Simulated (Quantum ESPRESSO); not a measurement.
Computed results, one entry a study.

```json
{"subject": "HfS2: optical spectrum from first principles", "lattice_ang": [[3.6397, -0.0, 0.0], [-1.8198, 3.152, 0.0], [0.0, 0.0, 6.0556]], "atoms": [["Hf", 0.0, 0.0, 0.0], ["S", 0.3333, 0.6667, 0.236], ["S", 0.6667, 0.3333, 0.764]], "method": "DFT, PBE, plane waves with norm-conserving potentials (PseudoDojo), scalar-relativistic, independent-particle optical response without local fields and without the non-local commutator (and 2 further levels or steps)", "program": "Quantum ESPRESSO 7.5", "settings_of_one_run": "response mesh 10×10×5, line width 0.2 eV, cutoff 70 Ry", "cost": "4 runs, 5.5 min in all on 4 MPI ranks of Arm Neoverse V2, shared host (the runs of this entry)", "notes": "The mesh misses the corner K of the hexagonal zone, so gaps read from it can be too wide where band edges lie there. Excitons and phonon-assisted transitions are missing, and so are local fields; PBE gaps are as a rule too small, which pulls the onset down and ε∞ up. Spin-orbit coupling is left out although heavy atoms are present. epsilon.x leaves out the commutator of the non-local potential, so its intensities are off, as a rule too high.", "results": {"electronic_dielectric_constant_eps_infinity_mean_over_x_y_and_z_by_symmetry_where_fewer_were_run_independent_particles": "10.3", "main_peak_of_im_epsilon_first_axis": "2.49 eV"}}
```

[Machine, clock, banner and «Message from routine» lines are left out of the logs.]

[Logs are printed without paths, hosts, clocks, repeated set-up lines and the standing remarks that a program may print on its own settings, such as how far it seeks lower states.]

[Hosts, paths, dates, database ids (printed as entryN), source tags and the programs' standing remarks are cut or masked in the printed files.]
